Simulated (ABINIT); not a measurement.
# Rb: heat capacity C_V against temperature, fitted and tested on a withheld row

The database entry behind the starting cell lists a temperature near 78 K, so it need not match the best structure at ambient conditions.

System: Rb, 1 Rb in the cell, space group Im-3m. Cell as run: a = 4.916, b = 4.916, c = 4.916 Å, angles 109.5, 109.5, 109.5°, 1 atoms. From the study “Rb (Im-3m): phonons and their coupling to the electrons”.

Method: DFT PBE, scalar-relativistic, plane waves, PseudoDojo norm-conserving pseudopotentials (ABINIT 10.8.3). Settings shared by all rows: cutoff 20 Ha, 8×8×8 k-mesh, nonlocal form Legendre, Gaussian occupations, smearing width 0.01 Ha, 4×4×4 q-mesh, DOS mesh 11×11×11. The electron-phonon coupling of Rb (Im-3m) is weak, λ = 0.19 with ω_log = 33 K; the meshes were not tested. These are harmonic frequencies at zero temperature: anharmonic shifts and linewidths and thermal expansion are left out.

Harmonic thermodynamic functions per atom, summed over the density of states scaled to three modes an atom; melting is ignored.

Results; the value marked ? is withheld:

```tsv
temperature (K)	heat capacity C_V (J/mol-atom/K)
0	0.00
50	23.24
100	?
200	24.83
300	24.89
400	24.92
500	24.92
600	24.93
700	24.93
800	24.94
900	24.94
1000	24.94
```

**Question.** What heat capacity C_V should the row at temperature = 100 K hold? Fit a suitable law to the other rows.

**Law.** At high temperature the harmonic heat capacity approaches 3R as C_V = 3R (1 − Θ²/20T² + b/T⁴), a parabola in 1/T², with Θ the second-moment Debye temperature. Only rows above 0.85 × 3R are used. In symbols, C_V = c0 + c1 w + c2 w², w = 10⁴/T², with heat capacity C_V in J/mol-atom/K.

**Fit.** Least squares on 10 rows gives c0 = 24.9435, c1 = -0.45938 and c2 = 0.0083734.

```tsv
temperature (K)	w	computed	fit	computed − fit
50	4	23.24	23.240	0.000
200	0.25	24.83	24.829	0.001
300	0.11111	24.89	24.893	-0.003
400	0.0625	24.92	24.915	0.005
500	0.04	24.92	24.925	-0.005
600	0.027778	24.93	24.931	-0.001
700	0.020408	24.93	24.934	-0.004
800	0.015625	24.94	24.936	0.004
900	0.012346	24.94	24.938	0.002
1000	0.01	24.94	24.939	0.001
```

The intercept, 24.94, stands against 3R = 24.94 J/(mol K). From the linear term, Θ = √(−20 × 10⁴ c1 / c0) = 60.7 K.

**Prediction.** At temperature = 100 K, w = 1, so the law predicts 24.492 J/mol-atom/K. The computed value is 24.50 J/mol-atom/K, 0.008 above the prediction (under 0.1 % of it). The row lies between fitted rows, so this is an interpolation. The miss is 2.4 times the rms residual of the fit, 0.003.

Wall times in the study that this comes from, which may hold more runs than are used here (ABINIT, PBE, Rb, 1 atom, k-mesh 8×8×8, cutoff 20 Ha), on shared hosts:

| run | q-mesh | hardware | wall time |
| --- | --- | --- | --- |
| single point | – | 4 MPI ranks of Intel Xeon Platinum 8488C (Sapphire Rapids) | 9.2 s |
| phonons by linear response | 4×4×4 | 4 MPI ranks of Intel Xeon Platinum 8488C (Sapphire Rapids) | 17 min |
| phonon density of states | 4×4×4 | 1 thread of Intel Xeon Platinum 8488C (Sapphire Rapids) | 0.73 s |

Each time is that of one step. Some steps read the files of earlier runs, which need not all be listed here.

[Host names and launcher messages were left out of these logs when they were recorded.]

[Logs are printed without paths, hosts, clocks, repeated set-up lines and the standing remarks that a program may print on its own settings, such as how far it seeks lower states.]

[Hosts, paths, dates, database ids (printed as entryN), source tags and the programs' standing remarks are cut or masked in the printed files.]
